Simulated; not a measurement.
# Br_O (0) in a 72-atom cell of SnO2 (P4_2/mnm)

One charge state (0) of a substitutional impurity in SnO2 (P4_2/mnm), run in a cell of 72 host atoms with 1 O taken out and 1 Br put in.

Method: plane-wave PAW DFT, PBEsol; relaxation and single points of a defect supercell.

**1. The starting structure**

The cell holds 72 atoms: 24 Sn, 47 O and 1 Br. Cell: a = 9.537 Å, b = 9.538 Å, c = 9.634 Å, α = 90.0°, β = 90.0°, γ = 90.0°. It derives from SnO2 (space group P4_2/mnm). Nearest the centre at fractional (0.403, 0.597, 0.500): Br28 at 0.00 Å, Sn25 at 2.07 Å, Sn68 at 2.07 Å, Sn62 at 2.07 Å, O47 at 2.61 Å, O69 at 2.92 Å, O63 at 2.92 Å, O33 at 2.92 Å.

Structure file:

```xyz
72
Lattice="9.5366 0.0000 0.0000 0.0000 9.5379 0.0000 0.0000 0.0000 9.6341" Properties=species:S:1:pos:R:3 pbc="T T T"
Sn    2.3841    2.3845    1.6057
Sn    0.0000    0.0000    0.0000
O     1.4603    1.4609    0.0000
O     3.8444    0.9235    1.6057
O     0.9239    3.8454    1.6057
O     3.3080    3.3080    0.0000
Sn    2.3841    2.3845    4.8171
Sn    0.0000    0.0000    3.2114
O     1.4603    1.4609    3.2114
O     3.8444    0.9235    4.8171
O     0.9239    3.8454    4.8171
O     3.3080    3.3080    3.2114
Sn    2.3841    2.3845    8.0284
Sn    0.0000    0.0000    6.4228
O     1.4603    1.4609    6.4228
O     3.8444    0.9235    8.0284
O     0.9239    3.8454    8.0284
O     3.3080    3.3080    6.4228
Sn    2.3841    7.1534    1.6057
Sn    0.0000    4.7689    0.0000
O     1.4603    6.2299    0.0000
O     3.8444    5.6925    1.6057
O     0.9239    8.6143    1.6057
O     3.3080    8.0770    0.0000
Sn    2.3841    7.1534    4.8171
Sn    0.0000    4.7689    3.2114
O     1.4603    6.2299    3.2114
Br    3.8444    5.6925    4.8171
O     0.9239    8.6143    4.8171
O     3.3080    8.0770    3.2114
Sn    2.3841    7.1534    8.0284
Sn    0.0000    4.7689    6.4228
O     1.4603    6.2299    6.4228
O     3.8444    5.6925    8.0284
O     0.9239    8.6143    8.0284
O     3.3080    8.0770    6.4228
Sn    7.1524    2.3845    1.6057
Sn    4.7683    0.0000    0.0000
O     6.2286    1.4609    0.0000
O     8.6127    0.9235    1.6057
O     5.6921    3.8454    1.6057
O     8.0763    3.3080    0.0000
Sn    7.1524    2.3845    4.8171
Sn    4.7683    0.0000    3.2114
O     6.2286    1.4609    3.2114
O     8.6127    0.9235    4.8171
O     5.6921    3.8454    4.8171
O     8.0763    3.3080    3.2114
Sn    7.1524    2.3845    8.0284
Sn    4.7683    0.0000    6.4228
O     6.2286    1.4609    6.4228
O     8.6127    0.9235    8.0284
O     5.6921    3.8454    8.0284
O     8.0763    3.3080    6.4228
Sn    7.1524    7.1534    1.6057
Sn    4.7683    4.7689    0.0000
O     6.2286    6.2299    0.0000
O     8.6127    5.6925    1.6057
O     5.6921    8.6143    1.6057
O     8.0763    8.0770    0.0000
Sn    7.1524    7.1534    4.8171
Sn    4.7683    4.7689    3.2114
O     6.2286    6.2299    3.2114
O     8.6127    5.6925    4.8171
O     5.6921    8.6143    4.8171
O     8.0763    8.0770    3.2114
Sn    7.1524    7.1534    8.0284
Sn    4.7683    4.7689    6.4228
O     6.2286    6.2299    6.4228
O     8.6127    5.6925    8.0284
O     5.6921    8.6143    8.0284
O     8.0763    8.0770    6.4228
```

Screening for the image-charge correction: ε∞ = (4.60, 4.60, 4.91), ε0 = (13.48, 13.48, 10.41), from a response run on this crystal (DFPT, PBEsol) at that run's own cell.

The cell's shortest repeat is 9.5 Å.

The run is spin-polarised, with the moment locked to 1 μB.

**2. Geometry, PBEsol**

Random displacements of about 0.05 Å break the site symmetry at the start, so that the relaxation can reach a distorted minimum if there is one. Forces are taken at one point at (¼, ¼, ¼). The electron count is odd, so at least one spin is unpaired; this run locks the moment at 1 μB.

q0_M1.relax/input.yaml reads:

```yaml
crystal:
  lattice:
    - [4.76829321, 0.0, 0.0]
    - [0.0, 4.76893569, 0.0]
    - [0.0, 0.0, 3.21137958]
  atoms:
    - { symbol: Sn, position: [0.5, 0.5, 0.5] }
    - { symbol: Sn, position: [0.0, 0.0, 0.0] }
    - { symbol: O, position: [0.3062512, 0.30634092, 0.0] }
    - { symbol: O, position: [0.8062512, 0.19365908, 0.5] }
    - { symbol: O, position: [0.1937488, 0.80634092, 0.5] }
    - { symbol: O, position: [0.6937488, 0.69365908, 0.0] }
  supercell: [2, 2, 3]
  defects: [{ substitution: { at: 27, symbol: Br } }]
basis:
  ecutwfc: 420
  xc_grid: 2
hamiltonian:
  xc: pbesol
  pseudopotentials: { kind: paw, paw: { folder: soft_1 }, xc_functional: pbe }
kpoints:
  mp_grid: { grid: [1, 1, 1], shift: [0.25, 0.25, 0.25] }
magnetization:
  spin_polarized: true
  initial_magnetization: 1
  spin_locking: { lock_magnetization: hard }
scf:
  occupations: { method: fixed }
  max_iter: 60
output:
  forces: true
  charged_corrections: { epsilon: [4.6, 4.6, 4.91], static_epsilon: [13.48, 13.48, 10.41] }
relax:
  f_tol: 0.02
  max_steps: 80
  random_displacement: { amplitude: 0.05, seed: 1447 }
checkpoint:
  write: "../q0_M1.relax.run"
  compress: false
  write_wavefunctions: true
  write_every: 100000
```

Started as:

```bash
dft run input.yaml --threads 4 --pin off --max-ram 7536MiB --backend cpu --events-out ev --progress --plain --runs-dir out
```

Numbers of over 12 decimals in the logs are rounded to 6 here.

Log:

```text
[... repeated set-up lines and file paths are left out, and long positions are rounded to six places ...]
Engine: dft, x86_64-unknown-linux-gnu
Pseudopotentials: kind: paw
Pseudopotential: Sn, paw, valence charge 14, recommended cutoff 420 eV (normal), soft_1/Sn.paw
Pseudopotential: O, paw, valence charge 6, recommended cutoff 420 eV (normal), soft_1/O.paw
Pseudopotential: Br, paw, valence charge 7, recommended cutoff 420 eV (normal), soft_1/Br.paw
Functional definition: PBEsol
  exchange = pbesol_x
  correlation = pbesol_c
Crystal: 72 atoms, lattice volume = 876.309 Å³
Basis set: ecut = 420 eV, 17113 PW (Γ), exchange–correlation on 128×128×144 points (8 copies of the dense FFT grid, shifted against one another)
Bands: 385, of which v1, the nominal top of the filled ones, is band 313 counted from 1 (312 counted from 0)
Symmetry: 1 space group operations
k-points: 1
Non-local potential: Sn, projectors of the file, l = 0: 2, l = 1: 2, l = 2: 2, l = 3: 1
Non-local potential: O, projectors of the file, l = 0: 2, l = 1: 2, l = 2: 1
Non-local potential: Br, projectors of the file, l = 0: 2, l = 1: 2, l = 2: 2
PAW form: soft (Blöchl's): semilocal exchange-correlation on the pseudo side does not see the compensation charge
PAW frozen core: Sn, regenerated for the run's functional, and the local potential with it (the file was generated under x = pbe(κ = 0.804, μ = 0.219515), c = pbe(β = 0.066725))
PAW frozen core: O, regenerated for the run's functional, and the local potential with it (the file was generated under x = pbe(κ = 0.804, μ = 0.219515), c = pbe(β = 0.066725))
PAW frozen core: Br, regenerated for the run's functional, and the local potential with it (the file was generated under x = pbe(κ = 0.804, μ = 0.219515), c = pbe(β = 0.066725))
PAW one-centre angular grid: Sn, 590 points (default); XC on 64 Gauss nodes
PAW one-centre angular grid: O, 110 points (default); XC on 64 Gauss nodes
PAW one-centre angular grid: Br, 110 points (default); XC on 64 Gauss nodes
Initial density: superposition of atomic densities (chi_scale 0.1, normalization cell, long waves kept (reshape's long-wave potential 0.16 eV rms))
Starting moments: Σ|m| = 1 μB on 72 of 72 sites
Initial wavefunctions: pseudopotential atomic-orbital guess
Functional: x = pbesol(κ = 0.804, μ = 0.123457), c = pbesol(β = 0.046)
SCF iter   1: F=—  HF=-171890.507208 eV  |F-HF|=—  |Δ(HF+E_count)|=         —  Δρ=3.50e-2 (↑3.40e-2 ↓3.50e-2)  dr2=3.20e1  dr2_m=5.05e-3  M=1.000 μB ∫|m|=1.013 μB  β_m=0.30  ethr=3.10e-3  ⟨swp⟩=4.0  Hψ=2494  notcnv=0  defer=138
preconditioner: auto → Resta (q_TF=auto, 2.579 Å⁻¹)  ε∞=3.5  [insulator: Δε(μ)=1.440 eV  Ē_g=19.888 eV  n_scr=250 (ndim 8)  ℏωp=31.4 eV  f_vac=0.000  ε∞_Penn≈3.5]
spin=Collinear: Resta preconditioning applied to the charge; magnetization (m = ρ↑ − ρ↓) channel mixes plain (no charge-response kernel on spin).
SCF iter   2: F=—  HF=-171885.623473 eV  |F-HF|=—  |Δ(HF+E_count)|=    4.88e0  Δρ=2.31e-2 (↑2.24e-2 ↓2.31e-2)  dr2=1.24e1  dr2_m=2.75e-3  M=1.000 μB ∫|m|=1.017 μB  β_m=0.53  ethr=3.10e-3  ⟨swp⟩=2.0  Hψ=843  notcnv=0  defer=138
SCF iter   3: F=—  HF=-171883.237964 eV  |F-HF|=—  |Δ(HF+E_count)|=    2.39e0  Δρ=6.09e-3 (↑5.92e-3 ↓6.09e-3)  dr2=8.27e-1  dr2_m=2.23e-4  M=1.000 μB ∫|m|=1.030 μB  β_m=0.64  ethr=1.99e-3  ⟨swp⟩=2.0  Hψ=1253  notcnv=0  defer=138
SCF iter   4: F=—  HF=-171883.200548 eV  |F-HF|=—  |Δ(HF+E_count)|=   3.74e-2  Δρ=1.11e-3 (↑1.10e-3 ↓1.11e-3)  dr2=3.48e-2  dr2_m=5.89e-6  M=1.000 μB ∫|m|=1.037 μB  β_m=0.71  ethr=1.32e-4  ⟨swp⟩=3.0  Hψ=1057  notcnv=0  defer=139
SCF iter   5: F=—  HF=-171883.218393 eV  |F-HF|=—  |Δ(HF+E_count)|=   1.78e-2  Δρ=6.48e-4 (↑6.48e-4 ↓6.45e-4)  dr2=1.17e-2  dr2_m=2.55e-6  M=1.000 μB ∫|m|=1.038 μB  β_m=0.68  ethr=5.57e-6  ⟨swp⟩=2.0  Hψ=1101  notcnv=0  defer=141
SCF iter   6: F=—  HF=-171883.219317 eV  |F-HF|=—  |Δ(HF+E_count)|=   9.24e-4  Δρ=2.46e-4 (↑2.44e-4 ↓2.46e-4)  dr2=1.70e-3  dr2_m=8.34e-7  M=1.000 μB ∫|m|=1.038 μB  β_m=0.73  ethr=1.88e-6  ⟨swp⟩=2.0  Hψ=1004  notcnv=0  defer=141
SCF iter   7: F=—  HF=-171883.221288 eV  |F-HF|=—  |Δ(HF+E_count)|=   1.97e-3  Δρ=7.50e-5 (↑7.47e-5 ↓7.50e-5)  dr2=1.76e-4  dr2_m=3.31e-8  M=1.000 μB ∫|m|=1.038 μB  β_m=0.71  ethr=2.72e-7  ⟨swp⟩=2.0  Hψ=978  notcnv=0  defer=139
SCF iter   8: F=—  HF=-171883.221315 eV  |F-HF|=—  |Δ(HF+E_count)|=   2.65e-5  Δρ=2.95e-5 (↑2.91e-5 ↓2.95e-5)  dr2=2.57e-5  dr2_m=6.52e-9  M=1.000 μB ∫|m|=1.038 μB  β_m=0.72  ethr=2.82e-8  ⟨swp⟩=2.0  Hψ=1019  notcnv=0  defer=139
SCF iter   9: F=-171883.221322 eV  HF=-171883.221322 eV  |F-HF|=2.31e-7  |Δ(HF+E_count)|=   6.75e-6  Δρ=7.52e-6 (↑7.52e-6 ↓7.50e-6)  dr2=1.95e-6  dr2_m=3.60e-10  M=1.000 μB ∫|m|=1.038 μB  ethr=1.60e-9  ⟨swp⟩=3.5  Hψ=1907  notcnv=0
SCF 1 converged in 9 iterations: F = -171883.221322 eV  dr2 = 1.95e-6
  greatest PAW one-centre occupation: 0.997 electrons in one spin orbital (limit 2), on the Sn atom at site 36 (counted from 0), in its partial waves of l = 2
relax step   1: F+E_penalty+E_count = -171883.22132174 eV  Δ(F+E_penalty+E_count) = +0.000e0 eV  max|allowed force component| = 1.235e1 eV/Å  Δτ_max = 0.0000 Å  (9 SCF iters, dr2 threshold 1.00e-5 eV, accepted)
[... the SCF cycles and remarks between the steps are left out from here to the last step ...]
relax step   2: F+E_penalty+E_count = -171889.19973965 eV  Δ(F+E_penalty+E_count) = -5.978e0 eV  max|allowed force component| = 3.611e0 eV/Å  Δτ_max = 0.1949 Å  (6 SCF iters, dr2 threshold 1.00e-4 eV, accepted)
relax step   3: F+E_penalty+E_count = -171891.31617548 eV  Δ(F+E_penalty+E_count) = -2.116e0 eV  max|allowed force component| = 1.013e0 eV/Å  Δτ_max = 0.1665 Å  (6 SCF iters, dr2 threshold 1.00e-4 eV, accepted)
relax step   4: F+E_penalty+E_count = -171891.61967580 eV  Δ(F+E_penalty+E_count) = -3.035e-1 eV  max|allowed force component| = 3.007e-1 eV/Å  Δτ_max = 0.2000 Å  (6 SCF iters, dr2 threshold 8.09e-5 eV, accepted)
relax step   5: F+E_penalty+E_count = -171891.65027958 eV  Δ(F+E_penalty+E_count) = -3.060e-2 eV  max|allowed force component| = 1.439e-1 eV/Å  Δτ_max = 0.1345 Å  (6 SCF iters, dr2 threshold 7.12e-6 eV, accepted)
relax step   6: F+E_penalty+E_count = -171891.65863858 eV  Δ(F+E_penalty+E_count) = -8.359e-3 eV  max|allowed force component| = 1.304e-1 eV/Å  Δτ_max = 0.1290 Å  (7 SCF iters, dr2 threshold 1.82e-6 eV, accepted)
relax step   7: F+E_penalty+E_count = -171891.66647279 eV  Δ(F+E_penalty+E_count) = -7.834e-3 eV  max|allowed force component| = 2.009e-2 eV/Å  Δτ_max = 0.0542 Å  (6 SCF iters, dr2 threshold 3.89e-6 eV, accepted)
SCF iter   1: F=—  HF=-171891.665354 eV  |F-HF|=—  |Δ(HF+E_count)|=         —  Δρ=1.75e-4 (↑1.75e-4 ↓1.73e-4)  dr2=3.41e-4  dr2_m=2.83e-7  M=1.000 μB ∫|m|=1.038 μB  β_m=0.30  ethr=3.98e-7  ⟨swp⟩=4.0  Hψ=1723  notcnv=0  defer=141
SCF iter   2: F=—  HF=-171891.665322 eV  |F-HF|=—  |Δ(HF+E_count)|=   3.18e-5  Δρ=1.22e-4 (↑1.22e-4 ↓1.21e-4)  dr2=1.75e-4  dr2_m=1.54e-7  M=1.000 μB ∫|m|=1.038 μB  β_m=0.65  ethr=5.45e-8  ⟨swp⟩=1.0  Hψ=836  notcnv=0  defer=137
SCF iter   3: F=—  HF=-171891.665303 eV  |F-HF|=—  |Δ(HF+E_count)|=   1.93e-5  Δρ=1.90e-5 (↑1.90e-5 ↓1.90e-5)  dr2=1.00e-5  dr2_m=2.16e-9  M=1.000 μB ∫|m|=1.038 μB  β_m=0.67  ethr=2.80e-8  ⟨swp⟩=2.0  Hψ=1200  notcnv=0  defer=136
SCF iter   4: F=—  HF=-171891.666641 eV  |F-HF|=—  |Δ(HF+E_count)|=   1.34e-3  Δρ=9.16e-6 (↑9.10e-6 ↓9.16e-6)  dr2=2.72e-6  dr2_m=2.06e-10  M=1.000 μB ∫|m|=1.038 μB  β_m=0.68  ethr=1.60e-9  ⟨swp⟩=2.0  Hψ=1015  notcnv=0  defer=136
SCF iter   5: F=—  HF=-171891.666640 eV  |F-HF|=—  |Δ(HF+E_count)|=   1.74e-7  Δρ=2.65e-6 (↑2.63e-6 ↓2.65e-6)  dr2=2.69e-7  dr2_m=5.13e-11  M=1.000 μB ∫|m|=1.038 μB  β_m=0.71  ethr=4.36e-10  ⟨swp⟩=2.0  Hψ=1259  notcnv=0  defer=136
SCF iter   6: F=-171891.666640 eV  HF=-171891.666640 eV  |F-HF|=1.04e-8  |Δ(HF+E_count)|=   3.32e-8  Δρ=1.32e-6 (↑1.32e-6 ↓1.32e-6)  dr2=5.77e-8  dr2_m=1.05e-11  M=1.000 μB ∫|m|=1.038 μB  ethr=1.60e-11  ⟨swp⟩=4.0  Hψ=2278  notcnv=0
SCF 8 converged in 6 iterations: F = -171891.666640 eV  dr2 = 5.77e-8
relax step   8: F+E_penalty+E_count = -171891.66664040 eV  Δ(F+E_penalty+E_count) = -1.676e-4 eV  max|allowed force component| = 8.648e-3 eV/Å  Δτ_max = 0.0062 Å  (6 SCF iters, accepted)
NSCF: frozen V_eff on 1 k-points
the band table was solved once a step of the walk had ended and its energy, with any forces and stress, was formed, with the checks that follow a solve (3338 applications of the Hamiltonian). They found nothing against the state; [...]
SCF converged after 6 iterations
Stability checked in part: among states of this total moment the steps that led to this state did not find it unstable. No probe was made; neither looks for a lower state of another moment (fixed_total_moment; see scf.lower_state_search)
Magnetization: 1.0000 μB (313.0000 up, 312.0000 down)
Absolute magnetization: 1.0224 μB (∫|ρ↑−ρ↓|, with the PAW one-centre terms)
Spin contamination: 0.0001 ħ² per cell (⟨S²⟩ above its minimum at these occupations)
Per-site moments (μB) at R_I (Å): [(0.00693006, 0.849104), (0.00564469, 0.842365), (0.00988574, 0.850493), [... 69 left out ...]
Free energy (F): -171891.666640 eV
Harris-Foulkes:  -171891.666640 eV  (|F-HF|=1.04e-8)
Internal energy: -171891.666640 eV  (E = F + TS)
E sigma→0 (E₀):  -171891.666640 eV
Fermi energy:    11.410387 (↑ 11.410387, ↓ 9.201702) eV
--- Per-component energies (eV) ---
  E_band       = -1455.090140
  E_kinetic    = 12173.234825
  E_local      = -38235.166479  (includes V_loc(G=0)·N_el)
  E_nonlocal   = 6076.179556
  E_hartree    = 17390.813256
  E_xc         = -6498.979028
  E_vxc        = -6297.599434  (∫ρ·V_xc dr)
  E_paw        = -112860.946952  (= ΣΔE_a)
  E_vpaw       = -9953.416157  (= ΣTr[D̂ρ^β])
  E_aug_tail   = 0.045564  (compensation charges beyond the density's cutoff)
  E_ewald      = -49945.434333
  E_core_change = 8.586952  (= ΣΔE_core)
  E_smearing   = -0.000000  (= −TS)
  E_closure    = 0.000000  (closes the sum)
  Σ components = -171891.666640   (vs F -171891.666640, Δ=0.00e0)
--- Forces (eV/Å), atoms counted from 1 ---
  atom   1  Sn    -0.00075009     0.00075325    -0.00073005
  atom   2  Sn    -0.00070170     0.00009375    -0.00015840
  [... 15 atoms left out ...]
  atom  18  O      0.00245963     0.00065116    -0.00127542
  [... 6 atoms left out ...]
  atom  25  Sn    -0.00864745    -0.00541507     0.00118082
  [... 1 atom left out ...]
  atom  27  O     -0.00038541    -0.00141289    -0.00030133
  atom  28  Br     0.00038239    -0.00351820    -0.00162584
  [... 4 atoms left out ...]
  atom  33  O     -0.00084415    -0.00132862     0.00176747
  [... 13 atoms left out ...]
  atom  47  O     -0.00157445     0.00117809     0.00002018
  [... 14 atoms left out ...]
  atom  62  Sn     0.00166838     0.00231035    -0.00115174
  atom  63  O      0.00099388     0.00136543    -0.00184446
  [... 4 atoms left out ...]
  atom  68  Sn     0.00137225     0.00073313     0.00158983
  atom  69  O     -0.00335441     0.00086891    -0.00219689
  [... 3 atoms left out ...]
  max |Σ_I F_I| component: 2.11e-5 eV/Å
--- Band table (eV) ---
  k-point 0 ↑: bands = ["-11.9695", "-11.7824", "-11.6998", "-11.6463", [... 377 left out ...] "19.9987", "20.0610", "20.1121", "20.1377"]
  k-point 0 ↓: bands = ["-11.9604", "-11.7737", "-11.6908", "-11.6377", [... 377 left out ...] "20.0224", "20.0853", "20.1363", "20.1607"]
--- Relaxed structure (8 steps of the walk, 8 accepted, 0 SCFs on fresh bases) ---
  F+E_penalty+E_count = -171891.66664040 eV   max|allowed force component| = 8.648e-3 eV/Å
  atoms:
    - { symbol: Sn, position: [0.249948, 0.248487, 0.165729] }
    - { symbol: Sn, position: [0.004372, -0.005846, -0.000173] }
    [... 15 atoms left out ...]
    - { symbol: O, position: [0.349246, 0.346080, 0.666996] }
    [... 6 atoms left out ...]
    - { symbol: Sn, position: [0.210630, 0.771048, 0.499761] }
    [... 1 atom left out ...]
    - { symbol: O, position: [0.148125, 0.654095, 0.333002] }
    - { symbol: Br, position: [0.430823, 0.641811, 0.499863] }
    [... 4 atoms left out ...]
    - { symbol: O, position: [0.148087, 0.654158, 0.666343] }
    [... 13 atoms left out ...]
    - { symbol: O, position: [0.595935, 0.394086, 0.499821] }
    [... 14 atoms left out ...]
    - { symbol: Sn, position: [0.519011, 0.476670, 0.318065] }
    - { symbol: O, position: [0.667730, 0.638250, 0.329940] }
    [... 4 atoms left out ...]
    - { symbol: Sn, position: [0.518951, 0.476569, 0.681641] }
    - { symbol: O, position: [0.667584, 0.638375, 0.669416] }
    [... 3 atoms left out ...]
```

Run time: 2.9 min. Hardware: 4 threads of Intel Xeon Platinum 8223CL at 3.00GHz (Skylake/Cascade Lake), shared host; peak memory 3.8 GiB.

The steps of the relaxation:

```tsv
step	energy less that of the first step (eV)	largest force component (eV/Å)
1	0.0000	12.3462
2	-5.9784	3.6108
3	-8.0949	1.0134
4	-8.3984	0.3007
5	-8.4290	0.1439
6	-8.4373	0.1304
7	-8.4452	0.0201
8	-8.4453	0.0086
```

The atoms that moved most (Å, from the sites as typed, ahead of the random displacement, the mean shift of all atoms taken out):

```tsv
atom	dx	dy	dz	length
Br28	0.267	0.433	0.000	0.509
Sn25	-0.372	0.205	-0.001	0.425
Sn68	0.184	-0.219	0.146	0.321
Sn62	0.184	-0.218	-0.145	0.321
O29	-0.213	0.137	0.000	0.254
O30	-0.157	0.126	0.020	0.202
O63	0.142	-0.138	-0.031	0.201
O36	-0.155	0.125	-0.018	0.200
```

The largest force component ends at 0.0086 eV/Å, within the tolerance of 0.02 eV/Å. The energy fell by 8.45 eV, counted from the randomly displaced start.

Neighbours of Br28 at the end:

```tsv
atom	distance (Å)
Sn25	2.435
Sn62	2.501
Sn68	2.501
O36	2.784
O30	2.785
O69	2.787
O63	2.790
O47	2.839
```

(Continued in part 2 of 3.)

[Logs are printed without paths, hosts, clocks, repeated set-up lines and the standing remarks that a program may print on its own settings, such as how far it seeks lower states.]

[Hosts, paths, dates, database ids (printed as entryN), source tags and the programs' standing remarks are cut or masked in the printed files.]

[A defect's name tells the site on which it was built; relaxed atoms can leave that site.]

[For some hosts the program warned that the k-mesh of the response run may be too coarse for force constants and the static dielectric constant; such warnings are not shown here.]
